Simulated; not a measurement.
# Levels of theory for the phonons of NiH2O2 (P-3m1), part 2 of 4

Aim: how much do the phonons of NiH2O2 (P-3m1) hang on the functional and the potentials, and what does each cost?

DFT PBEsol+U, scalar-relativistic, plane waves, PAW; PAW set soft_1 (the session's first sound run).

So far. Step 3 (A magnetic order at the starting cell, 10 atoms): At this level the gap is 2.24 eV on the k-mesh of the self-consistent run, which can miss the band edges. The cell carries a net spin moment of 0.00 μB and an absolute one of 3.86 μB, so the moments cancel. Step 7 (The orders compared): The start carried on is the ferromagnetic one.

### Step 9. Bringing the structure to rest

Harmonic phonons are second derivatives at a point where the forces vanish, and they are wanted at zero stress, so atoms and cell are relaxed first.

Input file input.yaml:

```yaml
crystal:
  lattice:
    - [3.1389865236, 0.0, 0.0]
    - [-1.5694932618, 2.7184420715, 0.0]
    - [0.0, 0.0, 4.4675046419]
  atoms:
    - { symbol: Ni, position: [0.0, 0.0, 0.0], spin: 1.89 }
    - { symbol: H, position: [0.3333333333, 0.6666666667, 0.4453584225] }
    - { symbol: H, position: [0.6666666667, 0.3333333333, 0.5546415775] }
    - { symbol: O, position: [0.3333333333, 0.6666666667, 0.2265864594] }
    - { symbol: O, position: [0.6666666667, 0.3333333333, 0.7734135406] }
kpoints:
  mp_grid: { grid: [9, 9, 6] }
hamiltonian:
  xc: pbesol
  hubbard:
    sites: [{ species: Ni, l: d, u_eff: 6.2 }]
    projectors: ortho-atomic
  pseudopotentials: { kind: paw, paw: { folder: soft_1 }, xc_functional: pbe }
scf:
  occupations: { method: gaussian, width: 0.02 }
output:
  forces: true
  stress: true
  eigenvalues: true
  populations: true
  write_density: true
  write_potential: true
  elf: true
  volumetric_format: npy
magnetization:
  spin_polarized: true
relax:
  adjacent_minimum: "off"
  f_tol: 0.005
  max_steps: 80
  cell: { stress_tol: 0.05 }
```

Command:

```
> dft run input.yaml --threads 8 --pin off --max-ram 16384MiB --backend cpu --events-out ev --progress --plain --runs-dir out
```

Numbers of over 12 decimals in the logs are rounded to 6 here.

What it wrote:

```text
[...]
Crystal: 5 atoms, lattice volume = 38.122 Å³
Basis set: ecut = 420 eV, 747 PW (Γ), exchange–correlation on 48×48×60 points (8 copies of the dense FFT grid, shifted against one another)
Bands: 22, of which v1, the nominal top of the filled ones, is band 16 counted from 1 (15 counted from 0)
Symmetry: 12 space group operations
[...]
k-points: 62 of 486
[...]
Starting moments: Σ|m| = 1.89 μB on 1 of 5 sites
[...]
SCF iter   1: F=—  HF=-6963.996830 eV  |F-HF|=—  |Δ(HF+E_count)|=         —  Δρ=3.60e-1 (↑1.04e-1 ↓3.60e-1)  dr2=6.37e1  dr2_m=6.51e0  M=0.176 μB ∫|m|=0.182 μB  β_m=0.30  ethr=3.10e-3  ⟨swp⟩=4.7  Hψ=11442  notcnv=0
[...]
SCF iter  22: F=-6956.012281 eV  HF=-6956.012281 eV  |F-HF|=4.61e-9  |Δ(HF+E_count)|=   6.38e-8  Δρ=8.04e-6 (↑3.27e-6 ↓8.04e-6)  dr2=6.43e-9  dr2_m=1.06e-8  M=2.000 μB ∫|m|=2.024 μB  ethr=3.13e-10  ⟨swp⟩=10.2  Hψ=16967  notcnv=0
SCF 1 converged in 22 iterations: F = -6956.012281 eV  dr2 = 6.43e-9
[...]
relax step   1: F+E_penalty+E_count = -6956.01228134 eV  Δ(F+E_penalty+E_count) = +0.000e0 eV  max|allowed force component| = 2.573e-2 eV/Å  Δτ_max = 0.0000 Å  P = +0.065 GPa  Ω = 38.122 Å³  (22 SCF iters, dr2 threshold 1.00e-7 eV, accepted)
Crystal: 5 atoms, lattice volume = 38.107 Å³
[...]
SCF iter   4: F=-6956.012358 eV  HF=-6956.012358 eV  |F-HF|=1.68e-8  |Δ(HF+E_count)|=   9.13e-9  Δρ=9.08e-6 (↑5.40e-6 ↓9.08e-6)  dr2=4.03e-8  dr2_m=5.05e-9  M=2.000 μB ∫|m|=2.024 μB  ethr=1.34e-10  ⟨swp⟩=5.3  Hψ=15182  notcnv=0
SCF 2 converged in 4 iterations: F = -6956.012358 eV  dr2 = 4.03e-8
relax step   2: F+E_penalty+E_count = -6956.01235769 eV  Δ(F+E_penalty+E_count) = -7.635e-5 eV  max|allowed force component| = 6.552e-3 eV/Å  Δτ_max = 0.0016 Å  P = +0.051 GPa  Ω = 38.107 Å³  energy of the carried Pulay correction = +5.445e-5 eV  (4 SCF iters, dr2 threshold 4.28e-8 eV, accepted)
Crystal: 5 atoms, lattice volume = 38.124 Å³
[...]
SCF iter   4: F=-6956.012300 eV  HF=-6956.012300 eV  |F-HF|=5.36e-9  |Δ(HF+E_count)|=   3.71e-8  Δρ=4.33e-6 (↑4.21e-6 ↓4.33e-6)  dr2=6.35e-9  dr2_m=2.49e-9  M=2.000 μB ∫|m|=2.024 μB  ethr=3.87e-11  ⟨swp⟩=5.0  Hψ=14603  notcnv=0
SCF 3 converged in 4 iterations: F = -6956.012300 eV  dr2 = 6.35e-9
relax step   3: F+E_penalty+E_count = -6956.01229964 eV  Δ(F+E_penalty+E_count) = +5.805e-5 eV  max|allowed force component| = 5.035e-4 eV/Å  Δτ_max = 0.0001 Å  P = +0.001 GPa  Ω = 38.124 Å³  energy of the carried Pulay correction = -7.587e-6 eV  (4 SCF iters, dr2 threshold 1.24e-8 eV, accepted)
[...]
relax step   4: F+E_penalty+E_count = -6956.01235014 eV  Δ(F+E_penalty+E_count) = -5.050e-5 eV  max|allowed force component| = 4.550e-4 eV/Å  Δτ_max = 0.0000 Å  P = +0.002 GPa  Ω = 38.124 Å³  stress off target by 8.65e-2 GPa  SCF on the basis re-selected at this cell (its energy is not comparable with the rows above)  (6 SCF iters)
[...]
relax step   5: F+E_penalty+E_count = -6956.01243041 eV  Δ(F+E_penalty+E_count) = -8.027e-5 eV  max|allowed force component| = 4.187e-3 eV/Å  Δτ_max = 0.0019 Å  P = +0.003 GPa  Ω = 38.099 Å³  energy of the carried Pulay correction = +6.229e-5 eV  (6 SCF iters, dr2 threshold 1.87e-8 eV, accepted)
[...]
SCF iter   7: F=-6956.012318 eV  HF=-6956.012318 eV  |F-HF|=9.09e-13  |Δ(HF+E_count)|=  2.18e-11  Δρ=1.16e-7 (↑8.17e-8 ↓1.16e-7)  dr2=7.34e-12  dr2_m=5.03e-13  M=2.000 μB ∫|m|=2.024 μB  ethr=1.00e-12  ⟨swp⟩=3.9  Hψ=12227  notcnv=0
SCF 6 converged in 7 iterations: F = -6956.012318 eV  dr2 = 7.34e-12
relax step   6: F+E_penalty+E_count = -6956.01231814 eV  Δ(F+E_penalty+E_count) = +1.123e-4 eV  max|allowed force component| = 4.193e-3 eV/Å  Δτ_max = 0.0000 Å  P = +0.003 GPa  Ω = 38.099 Å³  stress off target by 3.88e-3 GPa  SCF on the basis re-selected at this cell (its energy is not comparable with the rows above)  (7 SCF iters)
[...]
SCF converged after 7 iterations
Magnetization: 2.0000 μB (17.0000 up, 15.0000 down)
Absolute magnetization: 2.0191 μB (∫|ρ↑−ρ↓|, with the PAW one-centre terms)
[...]
Per-site moments (μB) at R_I (Å): [(1.714994, 0.856700), (0.000893289, 0.403034), (0.000893289, 0.403034), (0.049227, 0.403034), (0.049227, 0.403034)]
Free energy (F): -6956.012318 eV
[...]
Internal energy: -6956.012318 eV  (E = F + TS)
E sigma→0 (E₀):  -6956.012318 eV
Fermi energy:    8.051961 eV
[...]
--- Forces (eV/Å), atoms counted from 1 ---
  atom   1  Ni     0.00000000    -0.00000000     0.00000000
  atom   2  H      0.00000000     0.00000000     0.00333801
  atom   3  H     -0.00000000    -0.00000000    -0.00333801
  atom   4  O     -0.00000000    -0.00000000    -0.00419338
  atom   5  O      0.00000000     0.00000000     0.00419338
  max |Σ_I F_I| component: 8.67e-19 eV/Å
--- Stress (GPa, compression-positive) ---
        0.002426       0.000000      -0.000000
        0.000000       0.002426       0.000000
       -0.000000       0.000000       0.003878
  P = ⅓ Tr σ = 0.0029 GPa (0.029 kbar)
--- Band table (eV; the first three rows and the last of 124) ---
  k-point 0 ↑: bands = [... 12 lower, 2.6474, 5.2293, 5.2293, 6.2902, 6.2902, 9.5607, 13.3318, 17.9652, ... 2 higher]
  k-point 1 ↑: bands = [... 12 lower, 2.6914, 5.1675, 5.1675, 6.3564, 6.3564, 9.9929, 13.4910, 17.6323, ... 2 higher]
  k-point 2 ↑: bands = [... 12 lower, 2.6991, 5.0593, 5.0593, 6.4722, 6.4722, 10.9992, 13.6175, 17.2676, ... 2 higher]
  k-point 61 ↓: bands = [... 12 lower, 3.5314, 4.5225, 4.5225, 10.5613, 10.5613, 15.4786, 15.4786, 15.9663, ... 2 higher]
Occupation matrices written to <dir>
--- Relaxed structure (4 steps of the walk, 4 accepted, 2 SCFs on fresh bases) ---
[...]
cell:  # Å, volume = 38.0986 Å³
    - [3.141007, 0, -2.909441101317526e-19]
    - [-1.570503, 2.720191, 1.4547205506587554e-19]
    - [-4.1408083557944606e-19, 0, 4.459035]
  atoms:
    - { symbol: Ni, position: [0, 0, 0] }
    - { symbol: H, position: [0.333333, 0.666667, 0.446129] }
    - { symbol: H, position: [0.666667, 0.333333, 0.553871] }
    - { symbol: O, position: [0.333333, 0.666667, 0.227012] }
    - { symbol: O, position: [0.666667, 0.333333, 0.772988] }
--- Löwdin populations: 5 sites ---
  site symbol       q [e]    m [muB]
     0     Ni     16.7725     1.6990
     1      H      0.6429     0.0021
     2      H      0.6429     0.0021
     3      O      6.8677     0.1468
     4      O      6.8677     0.1468
  spilling = 0.006449 (of n_electrons = 32.000000)
```

The job ended after 8.1 s (8 threads of Arm Neoverse V1, shared host; peak memory 0.46 GiB; 54 s of CPU time).

Step by step:

```
step  energy less that of the first step (eV)  largest force component (eV/Å)  pressure (GPa)  volume (Å³)
   1                                   0.0000                          0.0257            0.07        38.12
   2                                  -0.0001                          0.0066            0.05        38.11
   3                                   0.0000                          0.0005            0.00        38.12
  4*                                  -0.0001                          0.0005            0.00        38.12
   5                                  -0.0001                          0.0042            0.00        38.10
  6*                                   0.0000                          0.0042            0.00        38.10
```

Relaxation steps marked * repeat the geometry before them on a plane-wave basis chosen anew for their cell, so energy and pressure can jump there.

The run keeps the 12 symmetry operations that it works with, so distortions that break them were not tested.

```csv
"conventional cell, symmetrised",before,after,change
a (Å),3.139,3.141,+0.1 %
b (Å),3.139,3.141,+0.1 %
c (Å),4.468,4.459,-0.2 %
volume (Å³/atom),7.62,7.62,-0.1 %
```

This step gave:

| Quantity | Value |
| --- | --- |
| site moments | 1.715, 8.93e-4, 8.93e-4, 0.04923, 0.04923 μB |
| pressure | 0.002910 GPa |
| gap on the k-mesh | 3.018 eV |
| volume per atom | 7.620 Å³ |
| gap by spin | 3.018, 4.282 eV |
| direct gap on mesh | 3.270 eV |

Spin density in the ac plane at fractional y = 0.333, with atoms of H and O within 0.2 Å of it.

Ten even steps from '0' (-0.01 e/Å³) to '9' (0.23 e/Å³):
```
0000000000000000
0000000000110000
0000000002332100
0000000014775200
0000000037998410
0000000125666310
0000000012112110
0000000000000000
0000000000000000
0000000000000000
0000000000000000
0000000000000000
0000000000000000
0000000000000000
0000000000000000
0000000000000000
0000000000000000
0000000000000000
0000000000000000
0011100000000000
0122100000000000
0133200000000000
0111100000000000
```
Columns run along a (3.1 Å), rows up along c (4.5 Å). Atoms in or near the plane, at fractional coordinates: H at (0.67, 0.55), O at (0.67, 0.77).

ELF in the ac plane at fractional y = 0.333, with atoms of H and O within 0.2 Å of it. It is the smooth field of the valence electrons, not physical close to the nuclei.

Values, 19 rows by 16 columns, each cell a mean:
```
0.10 0.13 0.18 0.18 0.14 0.10 0.10 0.22 0.43 0.58 0.64 0.64 0.61 0.49 0.28 0.13
0.13 0.11 0.15 0.15 0.11 0.10 0.23 0.53 0.74 0.78 0.77 0.77 0.78 0.77 0.61 0.31
0.25 0.12 0.11 0.11 0.10 0.17 0.46 0.76 0.84 0.79 0.68 0.66 0.77 0.83 0.80 0.56
0.38 0.15 0.09 0.09 0.11 0.28 0.62 0.82 0.83 0.71 0.45 0.40 0.63 0.81 0.84 0.70
0.42 0.17 0.08 0.07 0.12 0.33 0.62 0.78 0.79 0.65 0.40 0.35 0.58 0.77 0.80 0.69
0.34 0.13 0.06 0.05 0.09 0.26 0.50 0.68 0.75 0.73 0.68 0.67 0.72 0.75 0.71 0.57
0.21 0.08 0.04 0.03 0.06 0.15 0.34 0.55 0.72 0.83 0.88 0.89 0.85 0.76 0.61 0.42
0.09 0.04 0.03 0.03 0.03 0.07 0.19 0.43 0.71 0.89 0.95 0.96 0.92 0.79 0.53 0.26
0.04 0.03 0.04 0.04 0.04 0.04 0.09 0.27 0.64 0.90 0.96 0.97 0.94 0.76 0.37 0.12
0.04 0.06 0.10 0.12 0.09 0.05 0.05 0.10 0.33 0.68 0.87 0.89 0.78 0.45 0.14 0.05
0.08 0.16 0.22 0.23 0.19 0.12 0.06 0.05 0.08 0.21 0.38 0.41 0.27 0.11 0.05 0.04
0.19 0.29 0.35 0.36 0.32 0.23 0.13 0.06 0.04 0.05 0.07 0.07 0.05 0.04 0.05 0.09
0.32 0.43 0.49 0.50 0.45 0.36 0.24 0.12 0.06 0.03 0.03 0.02 0.03 0.04 0.08 0.18
0.42 0.53 0.59 0.60 0.56 0.46 0.32 0.18 0.08 0.04 0.02 0.02 0.03 0.05 0.12 0.26
0.40 0.51 0.57 0.58 0.54 0.45 0.33 0.19 0.09 0.04 0.02 0.02 0.03 0.06 0.13 0.26
0.27 0.34 0.39 0.40 0.37 0.31 0.24 0.15 0.08 0.04 0.02 0.02 0.03 0.05 0.11 0.19
0.15 0.17 0.19 0.19 0.18 0.17 0.14 0.10 0.06 0.04 0.03 0.03 0.03 0.05 0.08 0.11
0.10 0.11 0.11 0.11 0.11 0.11 0.09 0.08 0.06 0.06 0.06 0.07 0.06 0.06 0.07 0.09
0.10 0.12 0.13 0.14 0.12 0.10 0.08 0.09 0.12 0.19 0.25 0.26 0.21 0.14 0.09 0.08
```
Columns run along a (3.1 Å), rows up along c (4.5 Å). Atoms in or near the plane, at fractional coordinates: H at (0.67, 0.55), O at (0.67, 0.77).

Valence density in the ac plane at fractional y = 0.333, with atoms of H and O within 0.2 Å of it. It is the smooth field of the valence electrons, not physical close to the nuclei.

Ten steps, logarithmic in the rise over the least value, from '_' (0.0 e/Å³) to '@' (8.3 e/Å³):
```
----====----::::----======----::
----------::----==++****++++==--
--::::::::::--==**##%%%%##**++--
--::::::::::--++##%%@@@@%%##++==
--::......::--++##@@@@@@@@%%**==
::........::--++##%%@@@@@@##**==
::..____....--==**##%%%%%%##++--
..________..::==++**######++==--
..________....--==****##**++--::
____________..::--++****++==::..
____________....--==++++==--::..
______________..::::------::..__
__..........____....::::....____
....::::......__________________
..::::::::::..________________..
::::------::....______________..
::----==----::..____________....
----======--::..____________..::
----======--::....__________..::
------==----::....__________..::
------------::....________....::
----====----::................::
----====----::::::::::::::::::::
```
Columns run along a (3.1 Å), rows up along c (4.5 Å). Atoms in or near the plane, at fractional coordinates: H at (0.67, 0.55), O at (0.67, 0.77).

In this step the volume went from 7.62 to 7.62 Å³/atom.

### Step 10. Relaxing to small forces for the phonons

Phonons need a cell at rest on their own settings, so the relaxation is repeated with tight tolerances on forces and stress on the k mesh and occupations of the first response run.

input.yaml, the sections that differ from step 9:

```yaml
crystal:
  lattice:
    - [3.1410065689, 0.0, 0.0]
    - [-1.5705032845, 2.7201914821, 0.0]
    - [0.0, 0.0, 4.4590350867]
  atoms:
    - { symbol: Ni, position: [0.0, 0.0, 0.0], spin: 1.89 }
    - { symbol: H, position: [0.3333333333, 0.6666666667, 0.4461290711] }
    - { symbol: H, position: [0.6666666667, 0.3333333333, 0.5538709289] }
    - { symbol: O, position: [0.3333333333, 0.6666666667, 0.2270117509] }
    - { symbol: O, position: [0.6666666667, 0.3333333333, 0.7729882491] }
kpoints:
  mp_grid: { grid: [9, 9, 8] }
output:
  forces: true
  stress: true
  eigenvalues: true
  populations: true
relax:
  adjacent_minimum: "off"
  f_tol: 0.001
  max_steps: 60
  cell: { stress_tol: 0.01 }
# hamiltonian, scf, magnetization: as in step 9
```

What it wrote:

```text
[...]
Crystal: 5 atoms, lattice volume = 38.099 Å³
Basis set: ecut = 420 eV, 747 PW (Γ), exchange–correlation on 48×48×60 points (8 copies of the dense FFT grid, shifted against one another)
Bands: 22, of which v1, the nominal top of the filled ones, is band 16 counted from 1 (15 counted from 0)
Symmetry: 12 space group operations
[...]
- { symbol: O, position: [0.333333, 0.666667, 0.227039] }
    - { symbol: O, position: [0.666667, 0.333333, 0.772961] }
--- Löwdin populations: 5 sites ---
  site symbol       q [e]    m [muB]
     0     Ni     16.7725     1.6990
     1      H      0.6430     0.0021
     2      H      0.6430     0.0021
     3      O      6.8676     0.1468
     4      O      6.8676     0.1468
  spilling = 0.006448 (of n_electrons = 32.000000)
[key lines of the parts left out:]
SCF converged after 6 iterations
Magnetization: 2.0000 μB (17.0000 up, 15.0000 down)
Free energy (F): -6956.012279 eV
Fermi energy:    8.054557 eV
P = ⅓ Tr σ = -0.0026 GPa (-0.026 kbar)
```

Run time: 12 s. Hardware: 8 threads; peak memory 0.52 GiB.

Little changed from the start: no atom moved by 0.005 Å and no cell edge by 0.1 %.

This step gave:

* site moments: 1.715, 8.92e-4, 8.92e-4, 0.04924, 0.04924 μB
* pressure: -0.002566 GPa
* volume per atom: 7.618 Å³
* direct gap on mesh: 3.272 eV

The largest force component left is 0.13 meV/Å and the pressure is -0.003 GPa, within the tolerances set. The cell now holds 7.62 Å³/atom.

(Part 2 of 4 ends here.)

[Logs are printed without paths, hosts, clocks, repeated set-up lines and the standing remarks that a program may print on its own settings, such as how far it seeks lower states.]

[Hosts, paths, dates, database ids (printed as entryN), source tags and the programs' standing remarks are cut or masked in the printed files.]
